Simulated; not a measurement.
# Charge state 0 of Zn_B in B (R-3m), part 2 of 2

Wanted: the geometry of Zn_B at charge 0 in B (R-3m), and the states that it brings. We take a cell of 96 host atoms with 1 B taken out and 1 Zn put in.

Plane-wave PAW DFT, PBEsol; relaxation and single points of a defect supercell.

So far: Set-up; Relaxing the atoms, PBEsol.

### 3. Single point on the relaxed structure

Level of this step: plane-wave PAW DFT, PBEsol; single point of a neutral defect supercell on the structure relaxed with PBEsol; PAW set soft_1.

Defect states can disperse in a cell of this size, so the energy is taken again at a 2×2×2 shifted mesh, on the relaxed structure. This run also reports how far each state near the gap is spread, and the spin density at the nuclei.

The sampling is now a 2×2×2 shifted mesh.

File q0_M1.point/input.yaml:

```yaml
crystal:
  checkpoint: "../q0_M1.relax.run"
  host: checkpoint
basis:
  ecutwfc: 420
  xc_grid: 2
hamiltonian:
  xc: pbesol
  pseudopotentials: { kind: paw, paw: { folder: soft_1 }, xc_functional: pbe }
kpoints:
  mp_grid: { grid: [2, 2, 2], shift: [0.5, 0.5, 0.5] }
magnetization:
  spin_polarized: true
  initial_magnetization: 1
  spin_locking: { lock_magnetization: hard }
scf:
  occupations: { method: fermi_dirac, width: 0.01 }
  max_iter: 80
output:
  forces: true
  eigenvalues: true
  charged_corrections:
    epsilon: [10.4, 10.4, 7.74]
    static_epsilon: [10.58, 10.58, 7.78]
    defect_position: [0.610794, 0.610794, 0.314904]
  eigenstates: { localisation: true }
  populations: true
  efg: {}
  band_densities: [{ bands: [v1, v1] }, { bands: [c1, c1] }]
  write_density: true
  write_potential: true
  volumetric_format: npy
  elf: true
checkpoint:
  read: "../q0_M1.relax.run"
  write: "../q0_M1.point.run"
  compress: false
  write_wavefunctions: false
  write_every: 100000
```

On the command line:

```sh
$ dft run input.yaml --threads 4 --pin off --max-ram 7536MiB --backend cpu --events-out ev --progress --plain --runs-dir out
```

Numbers of over 12 decimals in the logs are rounded to 6 here.

Log:

```text
[...]
crystal.checkpoint: the structure is that of <dir>, a `relax` run, at its step 10: its result, under pbesol at a charge of 0 e; 96 atoms read, 0 with a starting moment; crystal.structure_sha256 for this input is
[...]
Crystal: 96 atoms, lattice volume = 686.379 Å³
Basis set: ecut = 420 eV, 13449 PW (Γ), exchange–correlation on 144×144×144 points (8 copies of the dense FFT grid, shifted against one another)
Bands: 245, of which v1, the nominal top of the filled ones, is band 149 counted from 1 (148 counted from 0)
Symmetry: 1 space group operations
[...]
k-points: 4 of 8 (time reversal used)
[...]
Stability of the state it starts from, as read at its close in the collinear treatment: not read negative (Ritz values of 1 − χ₀K, real part plus size of imaginary part, from 1.2 to 2.7, by its mixing steps under no symmetry); [...]
Starting moments: Σ|m| = 1 μB on 96 of 96 sites; this step starts from the density that it was given
[...]
iter 1 solved again at ethr=1.14e-4 eV; its pass at ethr=3.10e-3 eV (dr2=3.39e-1 eV) is discarded
[...]
SCF iter  10: F=-17781.374319 eV  HF=-17781.374319 eV  |F-HF|=2.10e-9  |Δ(HF+E_count)|=   4.57e-9  Δρ=4.10e-7 (↑2.45e-7 ↓4.10e-7)  dr2=4.53e-9  dr2_m=2.71e-10  M=1.000 μB ∫|m|=1.026 μB  ethr=1.39e-11  ⟨swp⟩=7.1  Hψ=9128  notcnv=0
SCF 1 converged in 10 iterations: F = -17781.374319 eV  dr2 = 4.53e-9
[...]
SCF converged after 10 iterations
[...]
Magnetization: 1.0000 μB (149.0000 up, 148.0000 down)
Absolute magnetization: 1.0270 μB (∫|ρ↑−ρ↓|, with the PAW one-centre terms)
[...]
Per-site moments (μB) at R_I (Å): [(0.00124717, 0.687434), (0.00116738, 0.686104), (0.00124723, 0.687423), [... 93 left out ...]
Free energy (F): -17781.374319 eV
[...]
Internal energy: -17781.371493 eV  (E = F + TS)
E sigma→0 (E₀):  -17781.372906 eV
Entropy (-TS):   -0.002826 eV (-0.029 meV/atom)
Fermi energy:    9.444167 (↑ 10.294871, ↓ 9.053896) eV
[...]
--- Forces (eV/Å), atoms counted from 1 ---
  atom   1  B     -0.11048642     0.06132064     0.06880502
  atom   2  B      0.00039881    -0.14946740     0.07485024
  [... 26 atoms left out ...]
  atom  29  B     -0.05177897    -0.07964132    -0.20437230
  [... 5 atoms left out ...]
  atom  35  B     -0.26058845    -0.18521863     0.22841476
  atom  36  B     -0.15649781     0.02455358     0.05858813
  [... 15 atoms left out ...]
  atom  52  B      0.05234490    -0.08083960    -0.20330841
  [... 5 atoms left out ...]
  atom  58  B      0.26066382    -0.18838713     0.22871383
  [... 1 atom left out ...]
  atom  60  B      0.15794306     0.02544619     0.05846662
  [... 13 atoms left out ...]
  atom  74  B     -0.00004020    -0.31824649     0.21224536
  [... 4 atoms left out ...]
  atom  79  B     -0.06147181     0.03711258    -0.00667873
  atom  80  Zn    -0.00240732     0.11386772     0.04323711
  atom  81  B      0.06299775     0.04189038    -0.00664407
  [... 15 atoms left out ...]
  max |Σ_I F_I| component: 1.64e-5 eV/Å
--- PAW observables at the nuclei: V_zz in 10²¹ V/m², potentials from the cell's mean, atoms counted from 1 ---
  [... 56 lines on atoms farther from the defect left out ...]
  atom  29  B  V_zz =    -1.373324   η = 0.0588   by run symmetry: allowed
            electrostatic potential = -327.004214 V   contact ρ = 482.170167 e/Å³   contact ρ_s (e/Å³): all electrons +0.005708, valence +0.045085
  [... 10 lines on atoms farther from the defect left out ...]
  atom  35  B  V_zz =    +0.656357   η = 0.5213   by run symmetry: allowed
[...]
atom  36  B  V_zz =    -0.760378   η = 0.9005   by run symmetry: allowed
[...]
atom  52  B  V_zz =    -1.373256   η = 0.0583   by run symmetry: allowed
[...]
atom  58  B  V_zz =    +0.655831   η = 0.5221   by run symmetry: allowed
[...]
atom  60  B  V_zz =    -0.760064   η = 0.8995   by run symmetry: allowed
[...]
atom  74  B  V_zz =    -1.568259   η = 0.2392   by run symmetry: allowed
[...]
atom  79  B  V_zz =    +0.387019   η = 0.4639   by run symmetry: allowed
[...]
atom  80  Zn V_zz =   -12.050040   η = 0.4985   by run symmetry: allowed
[...]
atom  81  B  V_zz =    +0.386609   η = 0.4632   by run symmetry: allowed
[...]
--- Band table (eV; the first three rows and the last of 8) ---
[...]
[... further k-points left out ...]
--- Löwdin populations: 96 sites ---
  site symbol       q [e]    m [muB]
     0      B      3.0354     0.0026
     1      B      3.0339     0.0026
  [... 26 atoms left out ...]
    28      B      3.2223     0.0807
  [... 5 atoms left out ...]
    34      B      3.1468     0.0619
    35      B      2.9220     0.0048
  [... 15 atoms left out ...]
    51      B      3.2224     0.0807
  [... 5 atoms left out ...]
    57      B      3.1469     0.0619
  [... 1 atom left out ...]
    59      B      2.9221     0.0048
  [... 13 atoms left out ...]
    73      B      3.1548     0.1150
  [... 4 atoms left out ...]
    78      B      3.1696     0.0100
    79     Zn     10.3525     0.0171
    80      B      3.1697     0.0101
  [... 15 atoms left out ...]
  spilling = 0.006425 (of n_electrons = 297.000000)
--- Band densities, each state counted as filled ---
  window                                       electrons  max residual (eV)  cut levels
  bands: [v1, v1]                    1.000000 + 1.000000             2.2e-4           0
  bands: [c1, c1]                    1.000000 + 1.000000             1.7e-4           0
```

Run time: 2.1 min. Hardware: 4 threads of Arm Neoverse V2, shared host; peak memory 3.9 GiB; 7.9 min of CPU time.

Under PBEsol at a 2×2×2 shifted mesh the largest force component on this structure is 0.54 eV/Å, so it isn't at rest in these settings.

From eigenstates.tsv, first k-point; energies on the run's zero. The participation number counts the atoms that a state is spread over, of 96; bands count from 0.

| spin | band | energy (eV) | occupation | participation | largest share on | share |
| --- | --- | --- | --- | --- | --- | --- |
| down | 141 | 8.002 | 1.00 | 49.3 | B74 | 0.07 |
| down | 142 | 8.189 | 1.00 | 50.3 | B51 | 0.04 |
| down | 143 | 8.290 | 1.00 | 36.4 | B78 | 0.07 |
| down | 144 | 8.434 | 1.00 | 40.5 | B42 | 0.03 |
| down | 145 | 8.525 | 1.00 | 45.5 | B4 | 0.04 |
| down | 146 | 9.038 | 0.83 | 37.9 | B92 | 0.03 |
| down | 147 | 9.083 | 0.05 | 26.7 | B74 | 0.10 |
| down | 148 | 9.897 | 0.00 | 35.5 | B35 | 0.07 |
| down | 149 | 10.768 | 0.00 | 89.9 | Zn80 | 0.02 |
| down | 150 | 10.873 | 0.00 | 81.4 | B10 | 0.02 |
| down | 151 | 10.883 | 0.00 | 78.9 | B84 | 0.03 |
| up | 143 | 8.273 | 1.00 | 36.6 | B78 | 0.07 |
| up | 144 | 8.421 | 1.00 | 40.7 | B42 | 0.04 |
| up | 145 | 8.492 | 1.00 | 47.0 | B4 | 0.04 |
| up | 146 | 8.952 | 1.00 | 27.4 | B74 | 0.10 |
| up | 147 | 9.024 | 1.00 | 38.1 | B92 | 0.03 |
| up | 148 | 9.834 | 1.00 | 35.8 | B35 | 0.07 |
| up | 149 | 10.755 | 0.00 | 89.8 | Zn80 | 0.02 |
| up | 150 | 10.861 | 0.00 | 81.8 | B10 | 0.02 |
| up | 151 | 10.871 | 0.00 | 80.6 | B84 | 0.03 |
| up | 152 | 10.982 | 0.00 | 74.5 | B20 | 0.02 |
| up | 153 | 11.090 | 0.00 | 71.9 | B94 | 0.04 |

Valence electrons by atom (Löwdin), nearest atoms first, with the excess over far atoms of the same element, which can also hold differences between inequivalent host sites (the log counts sites from 0):

| atom | distance from the centre (Å) | electrons | excess |
| --- | --- | --- | --- |
| Zn80 | 0.37 | 10.352 | - |
| B74 | 1.83 | 3.155 | 0.178 |
| B35 | 1.86 | 3.147 | 0.170 |
| B58 | 1.87 | 3.147 | 0.170 |
| B29 | 1.98 | 3.222 | 0.245 |
| B52 | 1.98 | 3.222 | 0.245 |
| B79 | 2.15 | 3.170 | 0.193 |
| B81 | 2.15 | 3.170 | 0.193 |

The largest moments in the atoms' spheres: B74 0.04, Zn80 0.03, B52 0.03, B29 0.03, B58 0.03, B35 0.03 μB.

Contact couplings A = (2/3) μ0 ge μB gN μN ρs / (2S h), for each element's most abundant magnetic isotope:

| atom | isotope | distance from the centre (Å) | contact spin density (e/Å³) | A (MHz) |
| --- | --- | --- | --- | --- |
| B86 | 11B | 4.32 | 0.135 | 28.6 |
| Zn80 | 67Zn | 0.37 | 0.447 | 18.6 |
| B6 | 11B | 3.12 | 0.0757 | 16.1 |
| B18 | 11B | 2.96 | 0.0439 | 9.3 |
| B87 | 11B | 3.09 | 0.0399 | 8.5 |
| B85 | 11B | 3.09 | 0.0398 | 8.5 |
| B49 | 11B | 5.68 | 0.0268 | 5.7 |
| B27 | 11B | 5.68 | 0.0268 | 5.7 |
| B74 | 11B | 1.83 | 0.0245 | 5.2 |
| B4 | 11B | 4.34 | 0.0231 | 4.9 |

Spin density in the ac plane at fractional y = 0.611, through the centre, with atoms of B and Zn within 0.45 Å of it.

Ten even steps from '_' (0.000 e/Å³) to '@' (0.065 e/Å³), each cell a mean:
```
________________________________________________________
________________________________________________________
________________________________________________________
________________________________________________________
________________________________________________________
________________________________________________________
________________________________________________________
__________________..____________________________________
__________________........______________________________
______________________......____________________________
__________________..____________________________________
__________________..______..----::______________________
__________________________..::====::..__________________
____________________________..::----::..________________
______________________..--::______......________________
______________________..==++--____==--....______________
________________________::====::__**@@--....____________
__________________________..::::..__::..________________
______________________________....______________________
________________________________________________________
________________________________________________________
________________________________________________________
________________________________________________________
________________________________________________________
```
Columns run along a (10.1 Å), rows up along c (10.1 Å). Atoms in or near the plane, at fractional coordinates: B at (0.11, 0.32), B at (0.32, 0.11), B at (0.12, 0.81), B at (0.31, 0.62), Zn at (0.64, 0.30), B at (0.82, 0.09), B at (0.61, 0.82), B at (0.82, 0.61).

ELF in the ac plane at fractional y = 0.611, through the centre, with atoms of B and Zn within 0.45 Å of it. It is the smooth field of the valence electrons, not physical close to the nuclei.

Ten even steps from '0' (0.00) to '9' (0.84), each cell a mean:
```
4688545579865557875566799755
5799744468964567996555689644
7779853236987776788533469866
9733663112689996126631136899
9940154100257898302541003579
7763377411135567634763111356
4444699754334443446897433345
3211378646765421113686467544
3200035302898642000353027975
7420014521599875200146204998
7752124786677667521247865787
4775334799866447853346998765
5787545689855557875445898655
6899644569965554555444699645
7679853346998742112222369877
9612663113699962000121136899
9830154100257873100011013578
6763476311145664210012112466
5444689644345553221124433466
4211368646765432111356666555
4200035302797642000256337875
7420014520499875200145203898
8752124786578777521247743788
5775334699876547853446998776
```
Columns run along a (10.1 Å), rows up along c (10.1 Å). Atoms in or near the plane, at fractional coordinates: B at (0.11, 0.32), B at (0.32, 0.11), B at (0.12, 0.81), B at (0.31, 0.62), Zn at (0.64, 0.30), B at (0.82, 0.09), B at (0.61, 0.82), B at (0.82, 0.61).

Valence density in the ac plane at fractional y = 0.611, through the centre, with atoms of B and Zn within 0.45 Å of it. It is the smooth field of the valence electrons, not physical close to the nuclei.

Ten steps, logarithmic in the rise over the least value, from '_' (0 e/Å³) to '@' (21 e/Å³), each cell a mean:
```
::----::........::::--::::::::----::........::::--::::::
::::--::::........::----::::::::--::::........::----::::
::::----::..______..::----::::------::..____....::----::
------::::..________..::--------::::::..________..::----
::----::::::..________..::::::--::::::::..________..::::
::::::::::::::..________......::::::::::..__________....
........::::::::....__..............::::::....______....
..______....::::::::::........______....::::::::........
..________..::::::::--::::::..________....::::::::::::::
::..________..::::::--------::..________..::::::----::::
--::....____..::::------------::....____..::::----------
----::........::::--::::::::----::..........::----::::::
::----::........::----::::::::::::::........::::--::::::
::::--::::........::----::::::::::::..........::----::::
::------::..____....::----::::::--==--..______..::----::
----::::::..________..::::::::::++%%##==..______..::----
::--::::::::..________..::::::::==%%@@##--..______..::::
::::::::::::..__________........::==##**==..______......
........::::::......____......____..::----::....__......
..______....::::::::..........________..::::::::........
..________....::::::::::::::..__________..::::::::::::::
::..________..::::::----::::::..________..::::::----::::
--::....____..::::------------::..______..::::----------
----::..........::----::::::----::..........::----::::::
```
Columns run along a (10.1 Å), rows up along c (10.1 Å). Atoms in or near the plane, at fractional coordinates: B at (0.11, 0.32), B at (0.32, 0.11), B at (0.12, 0.81), B at (0.31, 0.62), Zn at (0.64, 0.30), B at (0.82, 0.09), B at (0.61, 0.82), B at (0.82, 0.61).

From the caveats of place-levels on the PBEsol run of this state at a 2×2×2 shifted mesh, each cut to its opening words:

- charge 0 (1 μB): its sublattices stand up to 0.0113 Å off the host's, which by the two runs' forces adds about -0.05 eV to its energy against the host's, and moves the band [...]
- charge 0 (1 μB): its moments are held at its close (magnetization.spin_locking), by a field of 0.390 eV a Bohr magneton, and its energy and levels are of the state that this [...]

### 4. Summary of results

```json
{
 "charge": "0",
 "total moment": "1.00 μB, locked in the input",
 "energy gained in the first finished relaxation of this state as set up": "6.16 eV, from the randomly displaced start",
 "largest displacement from the ideal sites": "0.37 Å",
 "neighbours of Zn80": "B 1.97, B 1.97, B 2.01, B 2.01, B 2.09, B 2.09 Å",
 "move of Zn80 off its site": "0.37 Å",
 "states at the filling edge": "filled in part"
}
```

What this shows: At charge 0 the cell relaxes by 6.16 eV from its start (a figure that depends in part on that start) in its first finished relaxation; after the last one (PBEsol) atoms stand up to 0.37 Å from the ideal sites. place-levels (PBEsol) holds charge 0 at 1 μB. The energy fell by 6.155 eV from the randomly displaced start; against the sites as typed, Zn80 ends farthest off, by 0.37 Å, once the mean shift is taken out. Under PBEsol at a 2×2×2 shifted mesh, some levels at the filling edge are filled in part, under a smearing of 0.01 eV. Keep in mind: PBEsol makes the gap too small and tends to spread out bound carriers; force components of up to 0.54 eV/Å remain in a run at the final settings.

[Logs are printed without paths, hosts, clocks, repeated set-up lines and the standing remarks that a program may print on its own settings, such as how far it seeks lower states.]

[Hosts, paths, dates, database ids (printed as entryN), source tags and the programs' standing remarks are cut or masked in the printed files.]

[A defect's name tells the site on which it was built; relaxed atoms can leave that site.]

[For some hosts the program warned that the k-mesh of the response run may be too coarse for force constants and the static dielectric constant; such warnings are not shown here.]
